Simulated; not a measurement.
Computed results, one entry a study.

### CdMoO4 (I4_1/a): spin-orbit coupling beyond the local functionals

The structure is tetragonal, space group I4_1/a (No. 88). The conventional cell has a = 5.156 Å, b = 5.156 Å, c = 11.196 Å, α = 90.00°, β = 90.00°, γ = 90.00°. Nearest to Cd lie 8 O at 2.40 to 2.41 Å. Mo has 4 O at 1.78 Å nearest. Nearest to O lie 1 Mo at 1.78 Å and 2 Cd at 2.40 to 2.41 Å. Farther neighbours and most contacts between anions are not listed.

```
method              : DFT, HSE06 with spin-orbit coupling, plane waves, PAW (and 1 further level or step)
program             : unnamed code
settings of one run : cutoff 420 eV, 4×4×4 k-mesh, default PAW, PAW set soft 2
cost                : 2 runs, 5.1 min in all on 1 × NVIDIA H100 80GB HBM3 (shared by 6 runs) with 3 threads of AMD EPYC 7R13 (Zen 3), shared host (the runs of this entry)
notes               : The program’s warnings: device shed. Geometry: measured cell, ions relaxed with LDA.
HSE06               : 3.84 eV
HSE06+SOC           : 3.83 eV
```

Spin-orbit coupling changes the gap by −0.0005 eV and the least direct gap by −0.004 eV.

[Paths, hosts, dates, memory and timing lines, banners, echoed tables and standing remarks are left out of the program output.]

[Logs are printed without paths, hosts, clocks, repeated set-up lines and the standing remarks that a program may print on its own settings, such as how far it seeks lower states.]

[Runs of the session that timed out or met a known fault of the program may be left out.]

[Cells called generated may have been cut or substituted from an entry of the Crystallography Open Database or the Materials Project.]

[Hosts, paths, dates, database ids (printed as entryN), source tags and the programs' standing remarks are cut or masked in the printed files.]
